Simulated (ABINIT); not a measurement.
## Beyond one shot: SiC (Moissanite)

Aim: iterate the self-energy on SiC (Moissanite) and follow the gap from cycle to cycle.

Calculated with ABINIT 10.8.3; PBE and many-body steps on it, plane waves.

**What was measured.**

- Gap 3.03 eV: indirect gap, experimental literature value; quoted from earlier experiment; bulk crystal (quoted in “Charge spill-out and work function of few-layer graphene on SiC(0001)”, 2018, arxiv:1806.04908).

- Gap 3.02 eV: band gap at cryogenic temperature; bulk crystal (literature value) (quoted in “Silicon carbide diodes for neutron detection”, 2020, arxiv:2009.14696).

- Gap 3 eV: optical absorption onset, approximate; UV-Vis-NIR transmission; bulk crystal (400 micron semi-insulating 6H-SiC wafer) (“Effects of energetic ion irradiation on WSe2/SiC heterostructures”, 2017, pmc:5482891).

**1. Set-up**

It takes space group P6_3mc (No. 186, hexagonal). Conventional cell: a = 3.081 Å, b = 3.081 Å, c = 15.125 Å, α = 90.00°, β = 90.00°, γ = 120.00°. Nearest to Si lie 4 C at 1.88 to 1.90 Å. Nearest to Si lie 4 C at 1.89 Å. Nearest to C lie 4 Si at 1.88 to 1.89 Å. C has 4 Si at 1.89 Å nearest. C has 4 Si at 1.89 to 1.90 Å nearest. Farther neighbours are not listed.

The cell and positions come from the Crystallography Open Database and are kept as given unless a step says otherwise.

**2. Empty states on the mesh, 3×3×1 mesh, 257 bands**

This step: ABINIT 10.8.3; DFT, PBE, plane waves, norm-conserving pseudopotentials.

The sums over transitions need many empty states on a uniform mesh; this step solves for them.

run.abi reads:

```
acell 3*1.0 Angstrom
rprim 
  3.081000000023 -0.000000000005 0.000000000000
  -1.540500000007 2.668224269083 0.000000000000
  0.000000000000 0.000000000000 15.124800000000
ntypat 2
znucl 14 6
natom 12
typat 1 1 1 1 1 1 2 2 2 2 2 2
xred 
  0.000000000000 0.000000000000 0.000000000000
  0.000000000000 0.000000000000 0.500000000000
  0.333333333333 0.666666666667 0.166400000000
  0.666666666667 0.333333333333 0.666400000000
  0.666666666667 0.333333333333 0.332900000000
  0.333333333333 0.666666666667 0.832900000000
  0.333333333333 0.666666666667 0.041200000000
  0.666666666667 0.333333333333 0.541200000000
  0.666666666667 0.333333333333 0.208000000000
  0.333333333333 0.666666666667 0.708000000000
  0.000000000000 0.000000000000 0.374600000000
  0.000000000000 0.000000000000 0.874600000000
pp_dirpath "pseudos"
pseudos "Si.upf, C.upf"
ecut 37
ngkpt 3 3 1
nshiftk 1
shiftk 0 0 0
kptopt 1
chksymbreak 0
iscf -2
irdden 1
istwfk *1
nband 257
nbdbuf 22
tolwfr 1e-09
nstep 60
prtvol 0
indata_prefix "in"
outdata_prefix "out"
tmpdata_prefix "tmp"
```

Started as:

```sh
OMP_NUM_THREADS=2 mpirun -n 3 abinit run.abi > log
```

Numbers of over 12 decimals in the logs are rounded to 6 here.

What it wrote:

```text
.Version 10.8.3 of ABINIT. v10.8.2 released Aug 2026.

 Symmetries : space group P6_3 m c (#186); Bravais hP (primitive hexag.)
[... echo of the input left out ...]
== DATASET  1 ==================================================================
-   mpi_nproc: 3, omp_nthreads: 2 (-1 if OMP is not activated)

--- !DatasetInfo
iteration_state: {dtset: 1, }
dimensions: {natom: 12, nkpt: 3, mband: 257, nsppol: 1, nspinor: 1, nspden: 1, mpw: 9084, }
cutoff_energies: {ecut:  37.0, pawecutdg:  -1.0, }
[...]
2.83739    2.84533    2.84533    2.85957    2.86557    2.86557    2.86842    2.86842
   2.87848    2.87849    2.88587    2.89314    2.89314    2.90330    2.92532    2.93486
   2.94261
 prteigrs : prtvol=0 or 1, do not print more k-points.

== END DATASET(S) ==============================================================
================================================================================

 -outvars: echo values of variables after computation  --------
            nband         257
             nkpt           3
          spgroup         186
 [... the other variables as echoed above ...]

 Calculation completed.
```

Elapsed: 82 s, on 3 MPI ranks of Arm Neoverse V1, shared host; peak memory 0.34 GiB.

Numbers from this step:

| Item | Value |
| --- | --- |
| gap | 2.813 eV |
| k of the valence top | 0, 0, 0 |
| k of the conduction bottom | 0.3333, 0, 0 |
| least direct gap | 3.641 eV |
| k points computed | 3 |
| lowest point of the top converged band, above the valence top | 68.9346 eV |

On this mesh the gap is 2.813 eV.

The density comes from a self-consistent run that is not shown.

**3. Screening, 3×3×1 mesh, 235 bands, screening to 155.1 eV**

The RPA dielectric matrix is built and inverted for each q.

This step: RPA screening on PBE, plane waves, norm-conserving pseudopotentials.

Changes to run.abi since step 2:

```diff
@@ -30,10 +30,11 @@
 chksymbreak 0
-iscf -2
-irdden 1
 istwfk *1
-nband 257
-nbdbuf 22
-tolwfr 1e-09
-nstep 60
-prtvol 0
+occopt 1
+irdwfk 1
+optdriver 3
+nband 235
+ecuteps 5.7
+inclvkb 2
+awtr 1
+symchi 1
 indata_prefix "in"
```

Started as:

```sh
OMP_NUM_THREADS=1 mpirun -n 8 abinit run.abi > log
```

What it wrote:

```text
.Version 10.8.3 of ABINIT. v10.8.2 released Aug 2026.

 Symmetries : space group P6_3 m c (#186); Bravais hP (primitive hexag.)
[... echo of the input left out ...]
== DATASET  1 ==================================================================
-   mpi_nproc: 8, omp_nthreads: 1 (-1 if OMP is not activated)

--- !DatasetInfo
iteration_state: {dtset: 1, }
dimensions: {natom: 12, nkpt: 3, mband: 235, nsppol: 1, nspinor: 1, nspden: 1, mpw: 9084, }
cutoff_energies: {ecut:  37.0, pawecutdg:  -1.0, }
electrons: {nelect:   4.80000000E+01, charge:   0.00000000E+00, occopt:   1.00000000E+00, tsmear:   1.00000000E-02, }

 SCREENING: Calculation of the susceptibility and dielectric matrices

 Based on a program developped by R.W. Godby, V. Olevano, G. Onida, and L. Reining.
 Incorporated in ABINIT by V. Olevano, G.-M. Rignanese, and M. Torrent.
.Using double precision arithmetic ; gwpc =  8

[... cell and pseudopotentials left out ...]
--------------------------------------------------------------------------------

 ==== K-mesh for the wavefunctions ====
 Number of points in the irreducible wedge :     3
[... list of points left out ...]
 Together with 12 symmetry operations and time-reversal symmetry
 yields     9 points in the full Brillouin Zone.

 ==== Q-mesh for the screening function ====
 Number of points in the irreducible wedge :     3
[... list of points left out ...]
 Together with 12 symmetry operations and time-reversal symmetry
 yields     9 points in the full Brillouin Zone.

 setmesh: FFT mesh size selected  =    20x   20x  120
          total number of points  =        48000

 vcoul_init : cutoff-mode = AUXILIARY_FUNCTION
 q-points for optical limit:   1
     1)      0.000010    0.000020    0.000030

- screening: taking advantage of time-reversal symmetry
- Maximum band index for partially occupied states nbvw = 24
- Remaining bands to be divided among processors   nbcw = 211
- Number of bands treated by each node ~26

 Number of electrons calculated from density =   48.0000; Expected =   48.0000
 average of density, n =  0.057206
 r_s =    1.6100
 omega_plasma =   23.0715 [eV]

 calculating chi0 at frequencies [eV] :
  1    0.000000E+00    0.000000E+00
  2    0.000000E+00    2.307151E+01

--------------------------------------------------------------------------------
  q-point number  1        q = ( 0.000000, 0.000000, 0.000000) [r.l.u.]
--------------------------------------------------------------------------------
[... chi0 elements left out ...]
 For q-point:  0.000010 0.000020 0.000030
  dielectric constant =   9.7910
  dielectric constant without local fields =  10.7093

  Average fulfillment of the sum rule on Im[epsilon] for q-point    1 :     87.04  [%]
[... wings left out ...]
  q-point number  2        q = ( 0.333333, 0.000000, 0.000000) [r.l.u.]
--------------------------------------------------------------------------------
[... chi0 elements left out ...]
  Average fulfillment of the sum rule on Im[epsilon] for q-point    2 :     82.63  [%]

 [... 1 further q-points ...]
```

Wall time 40 s (8 MPI ranks); peak memory 2.6 GiB; 5.3 min of CPU time.

Numbers from this step:

* ε∞ with local fields, on this mesh, along the program's q direction: 9.791
* the same without local fields: 10.71
* plasma frequency: 23.07 eV
* plane waves in the screening matrix: 553

Local fields lower ε∞ by 9 %. On a Γ-centred mesh this coarse the value itself is usually too large, while a short band sum pulls it down.

**4. G0W0**

The self-energy is evaluated for the states that the input lists, and the levels follow from it, in one-shot runs by the linearised quasiparticle equation.

This step: G0W0 on PBE, plane waves, norm-conserving pseudopotentials.

Changes to run.abi since step 3:

```diff
@@ -33,8 +33,17 @@
 irdwfk 1
-optdriver 3
+optdriver 4
 nband 235
+gwcalctyp 0
+ecutsigx 37
+symsigma 1
+nkptgw 2
+kptgw 
+  0.0000000000 0.0000000000 0.0000000000
+  0.3333333333 0.0000000000 0.0000000000
+bdgw 
+  23 26
+  23 26
 ecuteps 5.7
-inclvkb 2
-awtr 1
-symchi 1
+irdscr 1
+ppmodel 1
 indata_prefix "in"
```

What it wrote:

```text
.Version 10.8.3 of ABINIT. v10.8.2 released Aug 2026.

 Symmetries : space group P6_3 m c (#186); Bravais hP (primitive hexag.)
[... echo of the input left out ...]
== DATASET  1 ==================================================================
-   mpi_nproc: 8, omp_nthreads: 1 (-1 if OMP is not activated)

--- !DatasetInfo
iteration_state: {dtset: 1, }
dimensions: {natom: 12, nkpt: 3, mband: 235, nsppol: 1, nspinor: 1, nspden: 1, mpw: 9084, }
cutoff_energies: {ecut:  37.0, pawecutdg:  -1.0, }
electrons: {nelect:   4.80000000E+01, charge:   0.00000000E+00, occopt:   1.00000000E+00, tsmear:   1.00000000E-02, }

 SIGMA: Calculation of the GW corrections

 Based on a program developped by R.W. Godby, V. Olevano, G. Onida, and L. Reining.
 Incorporated in ABINIT by V. Olevano, G.-M. Rignanese, and M. Torrent.
.Using double precision arithmetic ; gwpc =  8

[... cell and pseudopotentials left out ...]
--------------------------------------------------------------------------------

 ==== K-mesh for the wavefunctions ====
 Number of points in the irreducible wedge :     3
[... list of points left out ...]
 Together with 12 symmetry operations and time-reversal symmetry
 yields     9 points in the full Brillouin Zone.

 ==== Q-mesh for screening function ====
 Number of points in the irreducible wedge :     3
[... list of points left out ...]
 Together with 12 symmetry operations and time-reversal symmetry
 yields     9 points in the full Brillouin Zone.

 vcoul_init : cutoff-mode = AUXILIARY_FUNCTION
 q-points for optical limit:   1
     1)      0.000010    0.000020    0.000030
 setmesh: FFT mesh size selected  =    27x   27x  160
          total number of points  =       116640

 Number of electrons calculated from density =   48.0000; Expected =   48.0000
 average of density, n =  0.057206
 r_s =    1.6100
 omega_plasma =   23.0715 [eV]

 === KS Band Gaps ===
  >>>> For spin  1
   Minimum direct gap =   3.6414 [eV], located at k-point      :   0.3333  0.0000  0.0000
   Fundamental gap    =   2.8128 [eV], Top of valence bands at :   0.0000  0.0000  0.0000
                                       Bottom of conduction at :   0.3333  0.0000  0.0000
 SIGMA fundamental parameters:
 PLASMON POLE MODEL  1
 number of plane-waves for SigmaX                 8941
 number of plane-waves for SigmaC and W            553
 number of plane-waves for wavefunctions          8941
 number of bands                                   235
 number of independent spin polarizations            1
 number of spinorial components                      1
 number of k-points in IBZ                           3
 number of q-points in IBZ                           3
 number of symmetry operations                      12
 number of k-points in BZ                            9
 number of q-points in BZ                            9
 number of frequencies for dSigma/dE                 9
 frequency step for dSigma/dE [eV]                0.25
 number of omega for Sigma on real axis              0
 max omega for Sigma on real axis  [eV]           0.00
 zcut for avoiding poles [eV]                     0.10

 EPSILON^-1 parameters (SCR file):
 dimension of the eps^-1 matrix on file            553
 dimension of the eps^-1 matrix used               553
 number of plane-waves for wavefunctions          8941
 number of bands                                   235
 number of q-points in IBZ                           3
 number of frequencies                               2
 number of real frequencies                          1
 number of imag frequencies                          1

 matrix elements of self-energy operator (all in [eV])

 Perturbative Calculation

--- !SelfEnergy_ee
iteration_state: {dtset: 1, }
kpoint     : [   0.000,    0.000,    0.000, ]
spin       : 1
KS_gap     :    5.164
QP_gap     :    6.032
Delta_QP_KS:    0.868
data: !SigmaeeData |
     Band     E0 <VxcDFT>   SigX SigC(E0)      Z dSigC/dE  Sig(E)    E-E0       E
       23   6.871 -15.002 -18.336   2.824   0.790  -0.267 -15.404  -0.402   6.469
       24   6.871 -15.002 -18.336   2.824   0.790  -0.267 -15.404  -0.402   6.469
       25  12.036 -12.095  -6.523  -4.990   0.801  -0.249 -11.629   0.465  12.501
       26  12.207 -12.042  -6.441  -5.030   0.800  -0.250 -11.585   0.457  12.664

--- !SelfEnergy_ee
iteration_state: {dtset: 1, }
kpoint     : [   0.333,    0.000,    0.000, ]
spin       : 1
KS_gap     :    3.641
QP_gap     :    4.410
Delta_QP_KS:    0.769
data: !SigmaeeData |
     Band     E0 <VxcDFT>   SigX SigC(E0)      Z dSigC/dE  Sig(E)    E-E0       E
       23   5.792 -14.370 -17.647   2.664   0.791  -0.265 -14.855  -0.485   5.307
       24   6.043 -14.645 -18.225   2.929   0.788  -0.269 -15.159  -0.514   5.529
       25   9.684 -10.715  -5.988  -4.415   0.813  -0.229 -10.461   0.255   9.939
       26   9.774 -10.667  -5.891  -4.446   0.813  -0.229 -10.398   0.268  10.043

== END DATASET(S) ==============================================================
================================================================================

 -outvars: echo values of variables after computation  --------
           etotal      0.0000000000E+00
            nband         235
             nkpt           3
          spgroup         186
 [... the other variables as echoed above ...]

 Calculation completed.
```

Run time: 21 s. Hardware: 8 MPI ranks; peak memory 1.9 GiB; 2.8 min of CPU time.

Numbers from this step:

```yaml
g0w0_gap_on_the_points_computed: 3.470 eV
starting_gap_on_the_mesh: 2.813 eV
k_of_the_valence_top: 0, 0, 0
k_of_the_conduction_bottom: 0.3333, 0, 0
z_at_the_valence_top: 0.79
z_at_the_conduction_bottom: 0.813
least_direct_g0w0_gap_on_the_computed_points: 4.41 eV
```

The gap on the mesh goes from 2.81 eV to 3.47 eV, a correction of +0.66 eV.

**5. evGW0, cycle 1**

This step: evGW0 on PBE, plane waves, norm-conserving pseudopotentials.

Changes to run.abi since step 4:

```diff
@@ -35,6 +35,6 @@
 nband 235
-gwcalctyp 0
+gwcalctyp 10
 ecutsigx 37
 symsigma 1
-nkptgw 2
+nkptgw 3
 kptgw 
@@ -42,5 +42,7 @@
   0.3333333333 0.0000000000 0.0000000000
+  0.3333333333 0.3333333333 0.0000000000
 bdgw 
-  23 26
-  23 26
+  1 37
+  1 37
+  1 37
 ecuteps 5.7
```

What it wrote:

```text
.Version 10.8.3 of ABINIT. v10.8.2 released Aug 2026.

 Symmetries : space group P6_3 m c (#186); Bravais hP (primitive hexag.)
[... echo of the input left out ...]
== DATASET  1 ==================================================================
-   mpi_nproc: 8, omp_nthreads: 1 (-1 if OMP is not activated)

--- !DatasetInfo
iteration_state: {dtset: 1, }
dimensions: {natom: 12, nkpt: 3, mband: 235, nsppol: 1, nspinor: 1, nspden: 1, mpw: 9084, }
cutoff_energies: {ecut:  37.0, pawecutdg:  -1.0, }
electrons: {nelect:   4.80000000E+01, charge:   0.00000000E+00, occopt:   1.00000000E+00, tsmear:   1.00000000E-02, }

 SIGMA: Calculation of the GW corrections

 Based on a program developped by R.W. Godby, V. Olevano, G. Onida, and L. Reining.
 Incorporated in ABINIT by V. Olevano, G.-M. Rignanese, and M. Torrent.
.Using double precision arithmetic ; gwpc =  8

[... cell and pseudopotentials left out ...]
--------------------------------------------------------------------------------

 ==== K-mesh for the wavefunctions ====
 Number of points in the irreducible wedge :     3
[... list of points left out ...]
 Together with 12 symmetry operations and time-reversal symmetry
 yields     9 points in the full Brillouin Zone.

 ==== Q-mesh for screening function ====
 Number of points in the irreducible wedge :     3
[... list of points left out ...]
 Together with 12 symmetry operations and time-reversal symmetry
 yields     9 points in the full Brillouin Zone.

 vcoul_init : cutoff-mode = AUXILIARY_FUNCTION
 q-points for optical limit:   1
     1)      0.000010    0.000020    0.000030
 setmesh: FFT mesh size selected  =    27x   27x  160
          total number of points  =       116640

 Number of electrons calculated from density =   48.0000; Expected =   48.0000
[...]
--- !SelfEnergy_ee
iteration_state: {dtset: 1, }
kpoint     : [   0.333,    0.000,    0.000, ]
spin       : 1
KS_gap     :    3.641
QP_gap     :    4.410
Delta_QP_KS:    0.769
data: !SigmaeeData |
     Band     E_DFT   <VxcDFT>   E(N-1)  <Hhartree>   SigX  SigC[E(N-1)]    Z     dSigC/dE  Sig[E(N)]  DeltaE  E(N)_pert E(N)_diago
[...]
--- !SelfEnergy_ee
iteration_state: {dtset: 1, }
kpoint     : [   0.333,    0.333,    0.000, ]
spin       : 1
KS_gap     :    5.571
QP_gap     :    6.462
Delta_QP_KS:    0.891
data: !SigmaeeData |
     Band     E_DFT   <VxcDFT>   E(N-1)  <Hhartree>   SigX  SigC[E(N-1)]    Z     dSigC/dE  Sig[E(N)]  DeltaE  E(N)_pert E(N)_diago
[...]
36    16.088   -12.889    16.088    28.977    -6.547    -5.367     0.792    -0.262   -12.116     0.773    16.862    17.064
       37    17.109   -13.242    17.109    30.350    -6.357    -5.771     0.781    -0.281   -12.372     0.870    17.978    18.222

 New Fermi energy :        3.016364E-01 Ha ,    8.207943E+00 eV
 New Exchange energy :    -1.674991E+01 Ha ,   -4.557883E+02 eV

 === QP Band Gaps ===
  >>>> For spin  1
   Minimum direct gap =   4.6068 [eV], located at k-point      :   0.3333  0.0000  0.0000
   Fundamental gap    =   3.5787 [eV], Top of valence bands at :   0.0000  0.0000  0.0000
                                       Bottom of conduction at :   0.3333  0.0000  0.0000

 writing QP data on file : out_QPS

 Convergence of QP corrections
 >>>>> For spin  1 <<<<<
.  kptgw no:  1; Maximum DeltaE = (  -0.965   0.002) for band index:  7
.  kptgw no:  2; Maximum DeltaE = (  -0.931   0.003) for band index:  8
.  kptgw no:  3; Maximum DeltaE = (  -0.961  -0.007) for band index:  7

== END DATASET(S) ==============================================================
================================================================================

 -outvars: echo values of variables after computation  --------
           etotal      0.0000000000E+00
            nband         235
             nkpt           3
          spgroup         186
 [... the other variables as echoed above ...]

 Calculation completed.
```

It took 3.6 min on 8 MPI ranks; peak memory 3.6 GiB.

Numbers from this step:

```yaml
quasiparticle_gap_on_the_points_computed: 3.578 eV
gap_of_the_density_functional_on_the_mesh: 2.813 eV
k_of_the_valence_top: 0, 0, 0
k_of_the_conduction_bottom: 0.3333, 0, 0
z_at_the_valence_top: 0.79
z_at_the_conduction_bottom: 0.813
least_direct_quasiparticle_gap_on_the_computed_points: 4.607 eV
```

Against G0W0 in ABINIT (3×3×1 mesh, 235 bands, screening to 155.1 eV, Godby-Needs plasmon pole), the gap moves by +0.108 eV. This first cycle still uses the starting levels; it takes the full correction, at all points of the mesh, and its linearised value is 3.434 eV, which differs from the one-shot value, so the two runs differ in points or set-up as well.

**6. evGW0, cycle 2**

The corrected levels of the last cycle go back in.

Changes to run.abi since step 5:

```diff
@@ -50,2 +50,3 @@
 ppmodel 1
+irdqps 1
 indata_prefix "in"
```

What it wrote:

```text
.Version 10.8.3 of ABINIT. v10.8.2 released Aug 2026.

 Symmetries : space group P6_3 m c (#186); Bravais hP (primitive hexag.)
[... echo of the input left out ...]
== DATASET  1 ==================================================================
-   mpi_nproc: 8, omp_nthreads: 1 (-1 if OMP is not activated)

--- !DatasetInfo
iteration_state: {dtset: 1, }
dimensions: {natom: 12, nkpt: 3, mband: 235, nsppol: 1, nspinor: 1, nspden: 1, mpw: 9084, }
cutoff_energies: {ecut:  37.0, pawecutdg:  -1.0, }
[...]
Convergence of QP corrections
 >>>>> For spin  1 <<<<<
.  kptgw no:  1; Maximum DeltaE = (   0.104   0.003) for band index:  7
.  kptgw no:  2; Maximum DeltaE = (  -0.107  -0.000) for band index: 36
.  kptgw no:  3; Maximum DeltaE = (  -0.163  -0.007) for band index: 37

== END DATASET(S) ==============================================================
================================================================================

 -outvars: echo values of variables after computation  --------
           etotal      0.0000000000E+00
            nband         235
             nkpt           3
          spgroup         186
 [... the other variables as echoed above ...]

 Calculation completed.
```

Run time: 3.6 min. Hardware: 8 MPI ranks; peak memory 3.6 GiB.

This step gave:

| Quantity | Value |
| --- | --- |
| quasiparticle gap on the points computed | 3.547 eV |
| gap of the density functional on the mesh | 2.813 eV |
| k of the valence top | 0, 0, 0 |
| k of the conduction bottom | 0.3333, 0, 0 |
| least direct quasiparticle gap on the computed points | 4.545 eV |

Against the cycle before, the gap moves by −0.031 eV.

(Part 1 of 3 ends here.)

[Paths, hosts, dates, memory and timing lines, banners, echoed tables and standing remarks are left out of the program output.]

[Logs are printed without paths, hosts, clocks, repeated set-up lines and the standing remarks that a program may print on its own settings, such as how far it seeks lower states.]

[Runs of the session that timed out or met a known fault of the program may be left out.]

[Hosts, paths, dates, database ids (printed as entryN), source tags and the programs' standing remarks are cut or masked in the printed files.]

[G0W0 gaps are taken among the corrected bands and points alone; a level outside them can change the order at an edge.]

[Where the unnamed code stands beside ABINIT at settings called matched, ABINIT's density can come from a denser mesh and the files from another edition; pairs whose starting gaps differed by over 0.03 eV were left out, so agreement reads better than it is.]
